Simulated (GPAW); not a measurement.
**A GW run on GeS (Pnma) in GPAW, with inputs changed**

Aim: change inputs of a GW run on GeS (Pnma) and see what moves.

Program: GPAW 26.7.0. Level of theory: PBE and many-body steps on it, plane waves. Results are calculated unless marked as measured.

## Step 1: Starting point

The structure is orthorhombic, space group Pnma (No. 62). The conventional cell has a = 10.481 Å, b = 3.646 Å, c = 4.299 Å, α = 90.00°, β = 90.00°, γ = 90.00°. Ge has 3 S at 2.44 to 2.45 Å nearest. Nearest to S lie 3 Ge at 2.44 to 2.45 Å. Farther neighbours and most contacts between anions are not listed.

As a file:

```xyz
8
Lattice="10.4810 0.0000 0.0000 0.0000 3.6460 0.0000 0.0000 0.0000 4.2990" Properties=species:S:1:pos:R:3 pbc="T T T"
Ge    1.2797    0.9115    0.5490
Ge    3.9608    2.7345    2.6985
Ge    6.5202    0.9115    1.6005
Ge    9.2013    2.7345    3.7500
S     8.9036    0.9115    2.1594
S     6.8179    2.7345    0.0099
S     3.6631    0.9115    4.2891
S     1.5774    2.7345    2.1396
```

The cell and positions come from the Crystallography Open Database and are kept as given unless a step says otherwise.

## Step 2: Base

This step: GPAW 26.7.0; G0W0 on PBE, plane waves, PAW.

Now the one-shot GW correction: screening in the RPA, then the self-energy of the levels asked for.

run.py reads:

```python
import json
import numpy as np
from gpaw.mpi import world
from gpaw.response.g0w0 import G0W0

gw = G0W0('full.gpw',
    filename='gw',
    kpts=[0],
    bands=(18, 22),
    ecut=30,
    nbands=61,
    integrate_gamma='WS',
    ppa=True)
gw.calculate()
res = {mode: {k: v for k, v in r.items() if k != 'sigma_eskwn'}
       for mode, r in gw.all_results.items()}

if world.rank == 0:
    with open('result.json', 'w') as f:
        json.dump(res, f, default=lambda x: x.tolist())
```

Command:

```
$ mpirun -n 4 gpaw python run.py
```

Numbers of over 12 decimals in the logs are rounded to 6 here.

The log of the run:

```text
Using integrator: PointIntegrator
FrequencyGridDescriptor(from 0.000+0.000j to 0.000+27.211j eV, 2 points)
Nonperiodic BCs:  [False False False]
Using integrator: PointIntegrator
FrequencyGridDescriptor(from 0.000+0.000j to 0.000+27.211j eV, 2 points)
Nonperiodic BCs:  [False False False]
  ___  _ _ _
 |   || | | |
 | | || | | |
 |__ ||_____|
 |___|

BZ k-points: Symmetries present (total): 2

  [... matrices ...]
32 k-points: 2 x 4 x 4 Monkhorst-Pack grid + [1/4,1/8,1/8]
20 k-points in the irreducible part of the Brillouin zone
       k-points in crystal coordinates                weights
   0:     0.00000000    0.00000000    0.00000000          1/32
   1:     0.00000000    0.00000000    0.25000000          2/32
   2:     0.00000000    0.00000000    0.50000000          1/32
   3:     0.00000000    0.25000000   -0.25000000          2/32
   4:     0.00000000    0.25000000    0.00000000          2/32
   5:     0.00000000    0.25000000    0.25000000          2/32
   6:     0.00000000    0.25000000    0.50000000          2/32
   7:     0.00000000    0.50000000    0.00000000          1/32
   8:     0.00000000    0.50000000    0.25000000          2/32
   9:     0.00000000    0.50000000    0.50000000          1/32
          ...
  19:     0.50000000    0.50000000    0.50000000          1/32

Distributing spins, k-points and bands (1 x 1 x 4) over 4 processes
Number of blocks: 1

Quasi particle states:
k-points (IBZ indices): [0]
Band range: (18, 22)
  [... matrices ...]
Computational parameters:
Plane wave cut-off: 30 eV
Number of bands: 61
Coulomb cutoff: None
Broadening: 0.1 eV

fxc modes: GW
Kernel: RPA
Using Godby-Needs plasmon-pole approximation:
  Fitting energy: i*E0, E0 = 1.000 Hartree
Summing all q:

Calculating screened Coulomb potential
No Coulomb truncation
FrequencyGridDescriptor(from 0.000+0.000j to 0.000+27.211j eV, 2 points)
Removing empty qpoint cache files...

Calculating chi0 body with:
    Ground state adapter containing:
    Number of spins: 1
    Number of kpoints: 32
    Number of irreducible kpoints: 20
    Number of completely occupied states: 20
    Number of partially occupied states: 20
    Occupied states memory: 7.119140625 M / cpu

    Linear response parametrization:
    q_c: [0.0, 0.0, 0.0]
    Number of frequency points: 2
    Planewave cutoff: 30.0
    Number of bands: 61
    Number of planewaves: 57
    Broadening (eta): 1e-06
    comm.size: 4
    kncomm.size: 4
    blockcomm.size: 1

    Memory estimate of potentially large arrays:
        chi0_wGG: 0.099152 M / cpu
Integrating chi0 body.

Symmetries of q_c:
    Direct symmetries (Uq -> q): 2
    Indirect symmetries (TUq -> q): 0
In total 2 allowed symmetries.

  [... matrices ...]
20 groups of equivalent kpoints. 37.5% reduction.

Integral kind: response function
Integrating chi0 head and wings.

Symmetries of q_c:
    Direct symmetries (Uq -> q): 2
    Indirect symmetries (TUq -> q): 0
In total 2 allowed symmetries.

  [... matrices ...]
20 groups of equivalent kpoints. 37.5% reduction.

Integral kind: response function wings

Calculating chi0 body with:
    Ground state adapter containing:
    Number of spins: 1
    Number of kpoints: 32
    Number of irreducible kpoints: 20
    Number of completely occupied states: 20
    Number of partially occupied states: 20
    Occupied states memory: 7.119140625 M / cpu

    Linear response parametrization:
[... the further q-points ...]

Results:
f:      Occupation numbers
eps:     KS-eigenvalues [eV]
vxc:     KS vxc [eV]
exx:     Exact exchange [eV]
sigma:   Self-energies [eV]
dsigma:  Self-energy derivatives
Z:       Renormalization factors
qp:      QP-energies [eV]

k-point 0 (0): (0.000, 0.000, 0.000)                GW
band       f     eps     vxc     exx   sigma  dsigma       Z      qp
                                                                   GW
  18   1.000   4.963 -14.494 -16.604   2.653  -0.279   0.782   5.387
  19   1.000   5.807 -15.448 -16.905   2.271  -0.269   0.788   6.449
  20   0.000   6.920 -12.163  -8.536  -2.458  -0.242   0.805   7.860
  21   0.000   8.364 -11.892  -7.741  -2.924  -0.245   0.803   9.350
```

Elapsed: 67 s, on 4 MPI ranks of Arm Neoverse V1, shared host; peak memory 1.8 GiB; 4.4 min of CPU time.

This step gave:

```
G0W0 gap on the points computed              : 1.412 eV
least direct G0W0 gap on the computed points : 1.412 eV
Z at the valence top                         : 0.7882
Z at the conduction bottom                   : 0.8051
starting gap on the mesh                     : 1.112 eV
k of the valence top                         : 0, 0, 0
k of the conduction bottom                   : 0, 0, 0
```

The gap on the mesh goes from 1.11 eV to 1.41 eV, a correction of +0.30 eV.

## Step 3: Fewer bands

run.py: that of step 2 with these lines changed.

```diff
@@ -9,4 +9,4 @@
     bands=(18, 22),
-    ecut=30,
-    nbands=61,
+    ecut=40,
+    nbands=40,
     integrate_gamma='WS',
```

Command:

```
$ mpirun -n 4 gpaw python run.py
```

The log of the run:

```text
Using integrator: PointIntegrator
FrequencyGridDescriptor(from 0.000+0.000j to 0.000+27.211j eV, 2 points)
Nonperiodic BCs:  [False False False]
Using integrator: PointIntegrator
FrequencyGridDescriptor(from 0.000+0.000j to 0.000+27.211j eV, 2 points)
Nonperiodic BCs:  [False False False]
  ___  _ _ _
 |   || | | |
 | | || | | |
 |__ ||_____|
 |___|

BZ k-points: Symmetries present (total): 2

  [... matrices ...]
32 k-points: 2 x 4 x 4 Monkhorst-Pack grid + [1/4,1/8,1/8]
20 k-points in the irreducible part of the Brillouin zone
       k-points in crystal coordinates                weights
   0:     0.00000000    0.00000000    0.00000000          1/32
   1:     0.00000000    0.00000000    0.25000000          2/32
   2:     0.00000000    0.00000000    0.50000000          1/32
[...]
9:     0.00000000    0.50000000    0.50000000          1/32
          ...
  19:     0.50000000    0.50000000    0.50000000          1/32

Distributing spins, k-points and bands (1 x 1 x 4) over 4 processes
Number of blocks: 1

Quasi particle states:
k-points (IBZ indices): [0]
Band range: (18, 22)
  [... matrices ...]
Computational parameters:
Plane wave cut-off: 40 eV
Number of bands: 40
Coulomb cutoff: None
Broadening: 0.1 eV

fxc modes: GW
Kernel: RPA
Using Godby-Needs plasmon-pole approximation:
  Fitting energy: i*E0, E0 = 1.000 Hartree
Summing all q:

Calculating screened Coulomb potential
No Coulomb truncation
FrequencyGridDescriptor(from 0.000+0.000j to 0.000+27.211j eV, 2 points)
Removing empty qpoint cache files...

Calculating chi0 body with:
    Ground state adapter containing:
    Number of spins: 1
    Number of kpoints: 32
    Number of irreducible kpoints: 20
    Number of completely occupied states: 20
    Number of partially occupied states: 20
    Occupied states memory: 7.119140625 M / cpu

    Linear response parametrization:
    q_c: [0.0, 0.0, 0.0]
    Number of frequency points: 2
    Planewave cutoff: 40.0
    Number of bands: 40
    Number of planewaves: 85
    Broadening (eta): 1e-06
    comm.size: 4
    kncomm.size: 4
    blockcomm.size: 1

    Memory estimate of potentially large arrays:
        chi0_wGG: 0.220490 M / cpu
Integrating chi0 body.

Symmetries of q_c:
    Direct symmetries (Uq -> q): 2
    Indirect symmetries (TUq -> q): 0
In total 2 allowed symmetries.

  [... matrices ...]
20 groups of equivalent kpoints. 37.5% reduction.

Integral kind: response function
Integrating chi0 head and wings.

Symmetries of q_c:
    Direct symmetries (Uq -> q): 2
    Indirect symmetries (TUq -> q): 0
In total 2 allowed symmetries.

  [... matrices ...]
20 groups of equivalent kpoints. 37.5% reduction.

Integral kind: response function wings

Calculating chi0 body with:
    Ground state adapter containing:
    Number of spins: 1
    Number of kpoints: 32
    Number of irreducible kpoints: 20
    Number of completely occupied states: 20
    Number of partially occupied states: 20
    Occupied states memory: 7.119140625 M / cpu

    Linear response parametrization:
[... the further q-points ...]

Results:
f:      Occupation numbers
eps:     KS-eigenvalues [eV]
vxc:     KS vxc [eV]
exx:     Exact exchange [eV]
sigma:   Self-energies [eV]
dsigma:  Self-energy derivatives
Z:       Renormalization factors
qp:      QP-energies [eV]

k-point 0 (0): (0.000, 0.000, 0.000)                GW
band       f     eps     vxc     exx   sigma  dsigma       Z      qp
                                                                   GW
  18   1.000   4.963 -14.494 -16.604   2.997  -0.286   0.778   5.652
  19   1.000   5.807 -15.448 -16.905   2.618  -0.273   0.785   6.719
  20   0.000   6.920 -12.163  -8.536  -1.942  -0.237   0.809   8.282
  21   0.000   8.364 -11.892  -7.741  -2.359  -0.238   0.808   9.812
```

Wall time 39 s (4 MPI ranks); peak memory 1.8 GiB; 2.6 min of CPU time.

Numbers from this step:

```yaml
g0w0_gap_on_the_points_computed: 1.562 eV
least_direct_g0w0_gap_on_the_computed_points: 1.562 eV
z_at_the_valence_top: 0.7855
z_at_the_conduction_bottom: 0.8086
starting_gap_on_the_mesh: 1.112 eV
k_of_the_valence_top: 0, 0, 0
k_of_the_conduction_bottom: 0, 0, 0
```

## Step 4: Point off the mesh

run.py: that of step 3 with these lines changed.

```diff
@@ -7,6 +7,6 @@
     filename='gw',
-    kpts=[0],
+    kpts=[[0.137, 0.291, 0]],
     bands=(18, 22),
     ecut=40,
-    nbands=40,
+    nbands=94,
     integrate_gamma='WS',
```

Command:

```
$ mpirun -n 4 gpaw python run.py
```

The log of the run:

```text

--- the script ended with ---
ValueError: Could not find k-point: [0.137, 0.291, 0]
```

The job ended after 12 s (4 MPI ranks; peak memory 0.64 GiB).

The run stopped with an error after 12 s.

The program's words: ValueError: Could not find k-point: [0.137, 0.291, 0]

The fault put into this input: point off the mesh.

## Step 5: The runs together

Times are wall times on 4 MPI ranks of Arm Neoverse V1, shared host, good to a factor of about two.

```csv
run,mesh,bands,screening cutoff (eV),DFT gap (eV),gap on the mesh (eV),direct (eV),time
base,2×4×4,61,30,1.112,1.412,1.412,67 s
fewer bands,2×4×4,40,40,1.112,1.562,1.562,39 s
```

## Step 6: What came out

* base: 1.412 eV
* fewer bands: 1.562 eV
* known limits: not at the basis limit; no spin-orbit coupling; coarse k mesh

Fewer bands: +0.151 eV against base (keys changed: ecut_chi and nbands; the shift is their joint effect). Bands and cutoff are finite, so the gap is not at the basis limit. The miss can reach some tenths of an eV and take either sign; the mesh is an error of its own. These stock PAW sets were not made for GW; the filled d or f shell of Ge lies in the frozen core, which bears on start and correction. In the G0W0 runs levels were corrected at 1 k point alone, so a gap called «on the mesh» is the least over those, and an edge elsewhere would be missed. The 2×4×4 mesh is coarse for this cell, which bears on the long-range parts of exchange and screening. The many-body steps are scalar-relativistic: spin-orbit coupling is not in them.

[Paths, hosts, dates, memory and timing lines, banners, echoed tables and standing remarks are left out of the program output.]

[Logs are printed without paths, hosts, clocks, repeated set-up lines and the standing remarks that a program may print on its own settings, such as how far it seeks lower states.]

[Runs of the session that timed out or met a known fault of the program may be left out.]

[Hosts, paths, dates, database ids (printed as entryN), source tags and the programs' standing remarks are cut or masked in the printed files.]
